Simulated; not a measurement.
# GdSi2: parallel and opposed starts

Wanted: the moments of GdSi2 and the energy of each order that was tried.

Program: an electronic-structure code. Level of theory: LDA with U = 6 eV on Gd f; plane-wave spin-polarised DFT, collinear, default PAW files, self-consistent single point. Results are calculated unless marked as measured.

## (1) The starting structure

Symmetry: P6/mmm, No. 191, hexagonal system. The conventional cell has a = 4.059 Å, b = 4.059 Å, c = 4.071 Å, α = 90.00°, β = 90.00°, γ = 120.00°. Nearest to Gd lie 12 Si at 3.10 Å. Si has 3 Si at 2.34 Å and 6 Gd at 3.10 Å nearest. Farther neighbours are not listed.

## (2) Run 1 (ferro +)

The first start has every moment pointing the same way.

The input, input.yaml:

```yaml
crystal:
  lattice:
    - [4.0593057695, 0.0, 0.0]
    - [-2.0296528848, 3.5154619181, 0.0]
    - [0.0, 0.0, 4.07149625]
  atoms:
    - { symbol: Gd, position: [0.0, 0.0, 0.0], spin: 7.0 }
    - { symbol: Si, position: [0.66666667, 0.33333333, 0.5] }
    - { symbol: Si, position: [0.33333333, 0.66666667, 0.5] }
magnetization:
  spin_polarized: true
kpoints:
  mp_grid: { grid: [12, 12, 10] }
hamiltonian:
  xc: lda
  hubbard:
    sites: [{ species: Gd, l: f, u_eff: 6.0 }]
    projectors: ortho-atomic
scf:
  occupations: { method: fermi_dirac, width: 0.1 }
  lower_state_search: "off"
checkpoint:
  write: ground.run
  compress: false
  write_wavefunctions: false
  write_every: 100000
```

On the command line:

```sh
$ dft run input.yaml --threads 4 --pin off --max-ram 8192MiB --backend cpu --events-out ev --progress --plain --runs-dir out
```

Numbers of over 12 decimals in the logs are rounded to 6 here.

The log of the run:

```text
Engine: dft, aarch64-unknown-linux-gnu
Pseudopotentials: kind: paw
Pseudopotential: Gd, paw, valence charge 18, recommended cutoff 420 eV (normal), Gd.paw
Pseudopotential: Si, paw, valence charge 4, recommended cutoff 420 eV (normal), Si.paw
Functional definition: SPW92
  exchange = slater_x
  correlation = pw_c
Crystal: 3 atoms, lattice volume = 58.102 Å³
Basis set: ecut = 420 eV, 1141 PW (Γ)
Bands: 21, of which v1, the nominal top of the filled ones, is band 13 counted from 1 (12 counted from 0)
Symmetry: 24 space group operations
Space group: P6/mmm (ITA 191), of the structure as read, at distance tolerance 3.9e-5 Å
Magnetic group: BNS 191.233 (UNI 1463), of the structure as read, at distance tolerance 3.9e-5 Å
k-points: 114 of 1440
Non-local potential: Gd, projectors of the file, l = 0: 3, l = 1: 2, l = 2: 2, l = 3: 3
Non-local potential: Si, projectors of the file, l = 0: 2, l = 1: 2, l = 2: 2
PAW form: soft (Blöchl's): semilocal exchange-correlation on the pseudo side does not see the compensation charge
PAW frozen core: Gd, regenerated for the run's functional, and the local potential with it (the file was generated under x = pbe(κ = 0.804, μ = 0.219515), c = pbe(β = 0.066725))
PAW frozen core: Si, regenerated for the run's functional, and the local potential with it (the file was generated under x = pbe(κ = 0.804, μ = 0.219515), c = pbe(β = 0.066725))
PAW one-centre angular grid: Gd, 590 points (default); XC on 64 Gauss nodes
PAW one-centre angular grid: Si, 110 points (default); XC on 64 Gauss nodes
Initial density: superposition of atomic densities (chi_scale 0.1, normalization cell, long waves kept (reshape's long-wave potential 0.00 eV rms))
Starting moments: Σ|m| = 7 μB on 1 of 3 sites
Initial wavefunctions: pseudopotential atomic-orbital guess
Functional: x = slater, c = lda
SCF iter   1: F=—  HF=-10343.695569 eV  |F-HF|=—  |Δ(HF+E_count)|=         —  Δρ=2.28e-1 (↑1.72e-1 ↓2.28e-1)  dr2=2.12e0  dr2_m=2.12e1  M=7.396 μB ∫|m|=7.418 μB  β_m=1.00  ethr=3.10e-3  ⟨swp⟩=5.5  Hψ=24091  notcnv=0
preconditioner: auto → Kerker (q_TF=auto, 2.386 Å⁻¹)  [metal: Δε(μ)=0.010 eV  Ē_g=12.133 eV  σ=0.100 eV  W_gap=0.02  n_scr=20 (ndim 8)  ℏωp=23.9 eV  f_vac=0.000  D(μ)=1.51/eV (n_scr^D=8)]
spin=Collinear: Kerker preconditioning applied to the charge; magnetization (m = ρ↑ − ρ↓) channel mixes plain (no charge-response kernel on spin).
SCF iter   2: F=—  HF=-10340.128271 eV  |F-HF|=—  |Δ(HF+E_count)|=    3.57e0  Δρ=3.21e-2 (↑1.03e-2 ↓3.21e-2)  dr2=7.85e-1  dr2_m=1.29e-1  M=7.205 μB ∫|m|=7.269 μB  β_m=0.30  ethr=3.10e-3  ⟨swp⟩=2.7  Hψ=11724  notcnv=0  defer=212
SCF iter   3: F=—  HF=-10343.211591 eV  |F-HF|=—  |Δ(HF+E_count)|=    3.08e0  Δρ=1.63e-2 (↑1.31e-2 ↓1.63e-2)  dr2=6.02e-2  dr2_m=1.04e-1  M=7.188 μB ∫|m|=7.257 μB  β_m=1.00  ethr=3.02e-3  ⟨swp⟩=2.8  Hψ=10148  notcnv=0  defer=212
SCF iter   4: F=—  HF=-10344.275748 eV  |F-HF|=—  |Δ(HF+E_count)|=    1.06e0  Δρ=2.04e-3 (↑2.04e-3 ↓1.66e-3)  dr2=3.41e-3  dr2_m=4.26e-4  M=7.140 μB ∫|m|=7.224 μB  β_m=0.30  ethr=2.32e-4  ⟨swp⟩=2.9  Hψ=11280  notcnv=0  defer=201
SCF iter   5: F=—  HF=-10345.045283 eV  |F-HF|=—  |Δ(HF+E_count)|=   7.70e-1  Δρ=2.21e-3 (↑2.09e-3 ↓2.21e-3)  dr2=4.52e-3  dr2_m=6.19e-4  M=7.134 μB ∫|m|=7.218 μB  β_m=0.30  ethr=1.31e-5  ⟨swp⟩=2.5  Hψ=9283  notcnv=0  defer=100
Mixer restart at iter 5: flushing history
spin-set hold released at iteration 5 (site moments contracting): the magnetisation degrees of freedom join the quasi-Newton model from the next iteration; the mixer history was flushed
SCF iter   6: F=—  HF=-10345.418916 eV  |F-HF|=—  |Δ(HF+E_count)|=   3.74e-1  Δρ=2.44e-3 (↑1.75e-3 ↓2.44e-3)  dr2=4.56e-3  dr2_m=6.33e-4  M=7.130 μB ∫|m|=7.213 μB  β_m=0.65  ethr=1.31e-5  ⟨swp⟩=2.0  Hψ=8453  notcnv=0  defer=98
SCF iter   7: F=—  HF=-10345.788868 eV  |F-HF|=—  |Δ(HF+E_count)|=   3.70e-1  Δρ=1.60e-3 (↑1.60e-3 ↓5.44e-4)  dr2=6.96e-4  dr2_m=5.96e-4  M=7.119 μB ∫|m|=7.202 μB  β_m=0.58  ethr=1.31e-5  ⟨swp⟩=2.6  Hψ=10619  notcnv=0  defer=85
SCF iter   8: F=—  HF=-10345.787882 eV  |F-HF|=—  |Δ(HF+E_count)|=   9.86e-4  Δρ=5.15e-4 (↑3.47e-4 ↓5.15e-4)  dr2=2.55e-5  dr2_m=9.30e-5  M=7.120 μB ∫|m|=7.204 μB  β_m=0.66  ethr=2.68e-6  ⟨swp⟩=2.0  Hψ=9055  notcnv=0  defer=93
SCF iter   9: F=—  HF=-10345.787976 eV  |F-HF|=—  |Δ(HF+E_count)|=   9.37e-5  Δρ=1.89e-4 (↑1.89e-4 ↓1.67e-4)  dr2=3.32e-6  dr2_m=1.62e-5  M=7.120 μB ∫|m|=7.204 μB  β_m=0.83  ethr=9.81e-8  ⟨swp⟩=2.0  Hψ=7189  notcnv=0  defer=93
SCF iter  10: F=—  HF=-10345.787992 eV  |F-HF|=—  |Δ(HF+E_count)|=   1.65e-5  Δρ=1.96e-5 (↑1.96e-5 ↓1.39e-5)  dr2=5.09e-7  dr2_m=4.35e-8  M=7.121 μB ∫|m|=7.204 μB  β_m=0.91  ethr=1.28e-8  ⟨swp⟩=2.2  Hψ=7624  notcnv=0  defer=93
iter 11 met the thresholds in force, and the SCF goes on: an eigenvalue changes by 0.73 meV, over its tolerance of 0.50 meV (output.eigenvalues, Limitations)
SCF iter  11: F=-10345.787992 eV  HF=-10345.787992 eV  |F-HF|=2.95e-9  |Δ(HF+E_count)|=   2.62e-7  Δρ=2.51e-6 (↑1.99e-6 ↓2.51e-6)  dr2=1.65e-8  dr2_m=3.24e-10  M=7.121 μB ∫|m|=7.204 μB  β_m=0.96  ethr=3.85e-10  ⟨swp⟩=3.0  Hψ=10361  notcnv=0
SCF iter  12: F=-10345.787992 eV  HF=-10345.787992 eV  |F-HF|=1.73e-9  |Δ(HF+E_count)|=   7.52e-9  Δρ=8.14e-7 (↑8.14e-7 ↓7.48e-7)  dr2=2.36e-9  dr2_m=4.90e-11  M=7.121 μB ∫|m|=7.204 μB  ethr=6.35e-11  ⟨swp⟩=1.0  Hψ=13485  notcnv=0
SCF 1 converged in 12 iterations: F = -10345.787992 eV  dr2 = 2.36e-9
  greatest PAW one-centre occupation: 0.997 electrons in one spin orbital (limit 2), on the Gd atom at site 0 (counted from 0), in its partial waves of l = 0
SCF converged after 12 iterations
an eigenvalue changed by more than its tolerance at an iteration that met the thresholds in force, so the SCF went on 1 time: the last check found none over its tolerance
Magnetization: 7.1208 μB (16.5604 up, 9.4396 down)
Absolute magnetization: 7.2044 μB (∫|ρ↑−ρ↓|, with the PAW one-centre terms)
Spin contamination: 0.0580 ħ² per cell (⟨S²⟩ above its minimum at these occupations)
Per-site moments (μB) at R_I (Å): [(7.065613, 1.280540), (-0.014488, 0.966752), (-0.014488, 0.966752)]
Free energy (F): -10345.787992 eV
Harris-Foulkes:  -10345.787992 eV  (|F-HF|=1.73e-9)
Internal energy: -10345.732113 eV  (E = F + TS)
E sigma→0 (E₀):  -10345.760052 eV
Entropy (-TS):   -0.055879 eV (-18.626 meV/atom)
Fermi energy:    12.207521 eV
--- Per-component energies (eV) ---
  E_band       = -12.546508
  E_kinetic    = 490.593101
  E_local      = -2293.579108  (includes V_loc(G=0)·N_el)
  E_nonlocal   = 344.529410
  E_hartree    = 964.891412
  E_xc         = -344.659626
  E_vxc        = -351.544985  (∫ρ·V_xc dr)
  E_hubbard    = 0.128197  (on-site DFT+U / exact-exchange correction)
  E_vhub       = -20.826028  (the Hubbard potential's part of the band-sum identity)
  E_paw        = -7215.680379  (= ΣΔE_a)
  E_vpaw       = -111.503165  (= ΣTr[D̂ρ^β])
  E_aug_tail   = 0.000011  (compensation charges beyond the density's cutoff)
  E_ewald      = -2293.402826
  E_core_change = 1.447695  (= ΣΔE_core)
  E_smearing   = -0.055879  (= −TS)
  E_closure    = 0.000000  (closes the sum)
  Σ components = -10345.787992   (vs F -10345.787992, Δ=0.00e0)
Occupation matrices written to <dir>
```

The job ended after 5.5 s (4 threads of Arm Neoverse V2, shared host; peak memory 0.54 GiB; 18 s of CPU time).

The column dr2 measures how far the density is from self-consistency, as an energy; F and HF (Harris–Foulkes) agree once it is small.

Site moment by atom:

| atom | site moment (μB) |
| --- | --- |
| Gd1 | 7.07 |
| Si2 | -0.01 |
| Si3 | -0.01 |

The run ends ferromagnetic, with moments up to 7.07 μB.

## (3) Order 2, typed as antiferro q=(0,1/2,1/2) +−

Wavevectors q are in fractions of the reciprocal vectors of the first cell as typed.

Now an order with opposed moments, at the same cutoff and smearing.

The cell is doubled to 6 atoms to hold this order.

input.yaml, the sections that differ from step 2:

```yaml
crystal:
  lattice:
    - [4.0593057695, 0.0, 0.0]
    - [-4.0593057696, 7.0309238362, 0.0]
    - [-2.0296528848, 3.5154619181, 4.07149625]
  atoms:
    - { symbol: Gd, position: [0.0, 0.0, 0.0], spin: 7.0 }
    - { symbol: Gd, position: [0.0, 0.5, 0.0], spin: -7.0 }
    - { symbol: Si, position: [0.66666667, 0.916666665, 0.5] }
    - { symbol: Si, position: [0.66666667, 0.416666665, 0.5] }
    - { symbol: Si, position: [0.33333333, 0.083333335, 0.5] }
    - { symbol: Si, position: [0.33333333, 0.583333335, 0.5] }
kpoints:
  mp_grid: { grid: [11, 11, 11] }
# magnetization, hamiltonian, scf, checkpoint: as in step 2
```

The log of the run:

```text
[...]
Crystal: 6 atoms, lattice volume = 116.203 Å³
Basis set: ecut = 420 eV, 2273 PW (Γ)
Bands: 40, of which v1, the nominal top of the filled ones, is band 26 counted from 1 (25 counted from 0)
Symmetry: 8 space group operations
[...]
k-points: 216 of 1331
[...]
Starting moments: Σ|m| = 14 μB on 2 of 6 sites
Starting magnetic order: antiferromagnet; a translation exchanges its spin sublattices: spin-degenerate at every k-point
[...]
SCF iter   1: F=—  HF=-20687.579747 eV  |F-HF|=—  |Δ(HF+E_count)|=         —  Δρ=2.02e-1 (↑2.02e-1 ↓2.02e-1)  dr2=4.18e0  dr2_m=4.24e1  M=0.000 μB ∫|m|=14.871 μB  β_m=1.00  ethr=3.10e-3  ⟨swp⟩=6.4  Hψ=42350  notcnv=0  defer=29
[...]
SCF iter  12: F=-20691.595832 eV  HF=-20691.595832 eV  |F-HF|=2.67e-9  |Δ(HF+E_count)|=   1.79e-8  Δρ=6.83e-7 (↑6.83e-7 ↓6.83e-7)  dr2=3.36e-9  dr2_m=6.76e-11  M=0.000 μB ∫|m|=14.510 μB  ethr=4.41e-11  ⟨swp⟩=1.0  Hψ=24013  notcnv=0
SCF 1 converged in 12 iterations: F = -20691.595832 eV  dr2 = 3.36e-9
[...]
SCF converged after 12 iterations
[...]
Magnetization: 0.0000 μB (26.0000 up, 26.0000 down)
Absolute magnetization: 14.5107 μB (∫|ρ↑−ρ↓|, with the PAW one-centre terms)
[...]
Per-site moments (μB) at R_I (Å): [(7.092617, 1.280540), (-7.092617, 1.280540), (-3.7743039242245414e-17, 0.966752), (6.07120877204859e-17, 0.966752), (5.0207332194920124e-17, 0.966752), (-6.651857293714051e-17, 0.966752)]
Free energy (F): -20691.595832 eV
[...]
Internal energy: -20691.482352 eV  (E = F + TS)
E sigma→0 (E₀):  -20691.539092 eV
Entropy (-TS):   -0.113480 eV (-18.913 meV/atom)
Fermi energy:    12.199982 eV
[...]
Occupation matrices written to <dir>
```

Wall time 22 s (4 threads); peak memory 1.7 GiB.

Site moment by atom:

| atom | site moment (μB) |
| --- | --- |
| Gd1 | 7.09 |
| Gd2 | -7.09 |
| Si3 | 0.00 |
| Si4 | 0.00 |
| Si5 | 0.00 |
| Si6 | 0.00 |

The run ends antiferromagnetic, with moments up to 7.09 μB, 3.31 meV an atom below the first run in free energy.

## (4) Order 3, typed as antiferro q=(0,0,1/2) +−

The density is converged from the given moments; the state reached depends on that start.

The cell is doubled to 6 atoms to hold this order.

This run holds the same structure in another cell (b 8.119 → 4.059 Å, c 5.749 → 8.143 Å, α 45.1 → 90.0°, β 110.7 → 90.0°).

input.yaml, the sections that differ from step 3:

```yaml
crystal:
  lattice:
    - [4.0593057695, 0.0, 0.0]
    - [-2.0296528848, 3.5154619181, 0.0]
    - [0.0, 0.0, 8.1429925]
  atoms:
    - { symbol: Gd, position: [0.0, 0.0, 0.0], spin: 7.0 }
    - { symbol: Gd, position: [0.0, 0.0, 0.5], spin: -7.0 }
    - { symbol: Si, position: [0.66666667, 0.33333333, 0.25] }
    - { symbol: Si, position: [0.66666667, 0.33333333, 0.75] }
    - { symbol: Si, position: [0.33333333, 0.66666667, 0.25] }
    - { symbol: Si, position: [0.33333333, 0.66666667, 0.75] }
kpoints:
  mp_grid: { grid: [12, 12, 5] }
# magnetization, hamiltonian, scf, checkpoint: as in step 3
```

The log of the run:

```text
[...]
Crystal: 6 atoms, lattice volume = 116.203 Å³
Basis set: ecut = 420 eV, 2271 PW (Γ)
Bands: 40, of which v1, the nominal top of the filled ones, is band 26 counted from 1 (25 counted from 0)
Symmetry: 24 space group operations
[...]
k-points: 57 of 720
[...]
Starting moments: Σ|m| = 14 μB on 2 of 6 sites
[...]
Per-site moments (μB) at R_I (Å): [(7.119441, 1.280540), (-7.119441, 1.280540), (-3.8855997608136015e-17, 0.966752), (3.4724148047695282e-16, 0.966752), (-1.889638320256276e-16, 0.966752), (4.955623997339355e-16, 0.966752)]
Free energy (F): -20691.624898 eV
[...]
Internal energy: -20691.519356 eV  (E = F + TS)
E sigma→0 (E₀):  -20691.572127 eV
Entropy (-TS):   -0.105541 eV (-17.590 meV/atom)
Fermi energy:    12.200036 eV
[...]
Occupation matrices written to <dir>
[key lines of the parts left out:]
SCF converged after 11 iterations
Magnetization: 0.0000 μB (26.0000 up, 26.0000 down)
```

Wall time 4.9 s (4 threads); peak memory 0.75 GiB; 19 s of CPU time.

Site moment by atom:

| atom | site moment (μB) |
| --- | --- |
| Gd1 | 7.12 |
| Gd2 | -7.12 |
| Si3 | 0.00 |
| Si4 | 0.00 |
| Si5 | 0.00 |
| Si6 | 0.00 |

The run ends antiferromagnetic, with moments up to 7.12 μB, 8.15 meV an atom below the first run in free energy.

## (5) Order 4, typed as antiferro q=(0,1/2,0) +−

The density is converged from the given moments; the state reached depends on that start.

The cell is doubled to 6 atoms to hold this order.

This run holds the same structure in another cell (b 4.059 → 8.119 Å, c 8.143 → 4.071 Å).

input.yaml, the sections that differ from step 4:

```yaml
crystal:
  lattice:
    - [4.0593057695, 0.0, 0.0]
    - [-4.0593057696, 7.0309238362, 0.0]
    - [0.0, 0.0, 4.07149625]
  atoms:
    - { symbol: Gd, position: [0.0, 0.0, 0.0], spin: 7.0 }
    - { symbol: Gd, position: [0.0, 0.5, 0.0], spin: -7.0 }
    - { symbol: Si, position: [0.66666667, 0.166666665, 0.5] }
    - { symbol: Si, position: [0.66666667, 0.666666665, 0.5] }
    - { symbol: Si, position: [0.33333333, 0.333333335, 0.5] }
    - { symbol: Si, position: [0.33333333, 0.833333335, 0.5] }
kpoints:
  mp_grid: { grid: [12, 6, 10] }
# magnetization, hamiltonian, scf, checkpoint: as in step 4
```

The log of the run:

```text
[...]
Crystal: 6 atoms, lattice volume = 116.203 Å³
Basis set: ecut = 420 eV, 2271 PW (Γ)
Bands: 40, of which v1, the nominal top of the filled ones, is band 26 counted from 1 (25 counted from 0)
Symmetry: 8 space group operations
[...]
k-points: 150 of 720
[...]
Starting moments: Σ|m| = 14 μB on 2 of 6 sites
[...]
Per-site moments (μB) at R_I (Å): [(7.098643, 1.280540), (-7.098643, 1.280540), (-0.010943, 0.966752), (0.010943, 0.966752), (0.010943, 0.966752), (-0.010943, 0.966752)]
Free energy (F): -20691.600080 eV
[...]
Internal energy: -20691.487202 eV  (E = F + TS)
E sigma→0 (E₀):  -20691.543641 eV
Entropy (-TS):   -0.112877 eV (-18.813 meV/atom)
Fermi energy:    12.202437 eV
[...]
Occupation matrices written to <dir>
[key lines of the parts left out:]
SCF converged after 11 iterations
Magnetization: 0.0000 μB (26.0000 up, 26.0000 down)
```

It took 13 s on 4 threads; peak memory 1.3 GiB.

The run ends antiferromagnetic, with moments up to 7.10 μB, 4.02 meV an atom below the first run in free energy.

## (6) Ranking

Lowest of the starts tried; no proof of the ground state. Ranking, by row:

| typed order | final state | order kept | energy over the lowest (meV an atom) | energy (meV a magnetic atom) | largest moment (μB) | net moment (μB a cell) | atoms |
| --- | --- | --- | --- | --- | --- | --- | --- |
| antiferro q=(0,0,1/2) +- | antiferromagnetic | yes | 0 | 0 | 7.119 | 0 | 6 |
| antiferro q=(0,1/2,0) +- | antiferromagnetic | yes | 4.136 | 12.41 | 7.099 | 0 | 6 |
| antiferro q=(0,1/2,1/2) +- | antiferromagnetic | yes | 4.844 | 14.53 | 7.093 | 0 | 6 |
| ferro + | ferromagnetic | yes | 8.152 | 24.46 | 7.066 | 7.121 | 3 |

## (7) Check by the couplings

Couplings from a run on the lowest state (constrained moments), the nearest shells, then any above a tenth of the largest J:

| pair | distance (Å) | mean J (meV) | range within the shell (meV) |
| --- | --- | --- | --- |
| Gd–Gd | 4.06 | -0.139 | 0 |
| Gd–Gd | 4.07 | -0.820 | 0 |
| Gd–Gd | 5.75 | -0.600 | 0 |
| Gd–Gd | 7.03 | 0.0579 | 0 |
| Gd–Gd | 8.12 | -0.0848 | 0.25 |
| Gd–Gd | 8.14 | 0.174 | 0 |
| Gd–Gd | 9.08 | -0.0428 | 0 |
| Gd–Gd | 9.10 | 0.0285 | 0 |

With E = −Σ J e·e over ordered pairs, summed pair by pair out to 10.76 Å, the orders cost (meV a magnetic atom):

| typed order | self-consistent | from the couplings |
| --- | --- | --- |
| antiferro q=(0,0,1/2) +- | 0.0 | 0.0 |
| antiferro q=(0,1/2,0) +- | 12.4 | 11.1 |
| antiferro q=(0,1/2,1/2) +- | 14.5 | 13.0 |
| ferro + | 24.5 | 22.7 |

## (8) Summary of results

```json
{
 "lowest state found": "antiferromagnetic (typed antiferro q=(0,0,1/2) +−)",
 "largest site moment in that state": "7.12 μB",
 "net moment a cell in that state": "0 μB",
 "next state": "antiferromagnetic, 12.4 meV a magnetic atom higher"
}
```

What this shows: Of the runs that finished, the antiferromagnetic state from the start «antiferro q=(0,0,1/2) +−» lies lowest, with moments up to 7.12 μB, 12 meV a magnetic atom below the next, another antiferromagnetic state. The moments on Gd change by no more than 1 % between the orders, so they keep their size. The couplings rank the orders as the self-consistent runs do; the largest miss is 1.71 meV, on an order at 24.5 meV.

Caveats: The k meshes of the cells are not all equivalent, which blurs small differences. Only free energies at a smearing of 0.1 eV are compared; with states at the Fermi level the differences shift at zero width. Only 4 distinct end states were reached, which is no proof of the ground state: further patterns and wavevectors are not in the ranking. The cell is a computed entry of a database, at its computed volume; whether it is the phase that this substance takes at low temperature was not checked, so the results belong to this structure alone. The program's own search for lower states was off in the run that this rests on. The 4f shell is half filled, so it carries no orbital moment to first order.

[Logs and program files are shortened in this print: banners, set-up blocks, solver, clock and traceback lines can be left out without a mark of their own.]

[Logs are printed without paths, hosts, clocks, repeated set-up lines and the standing remarks that a program may print on its own settings, such as how far it seeks lower states.]

[Hosts, paths, dates, database ids (printed as entryN), source tags and the programs' standing remarks are cut or masked in the printed files.]

[Where a cell is said to come from a database of computed structures, the database is the Materials Project.]
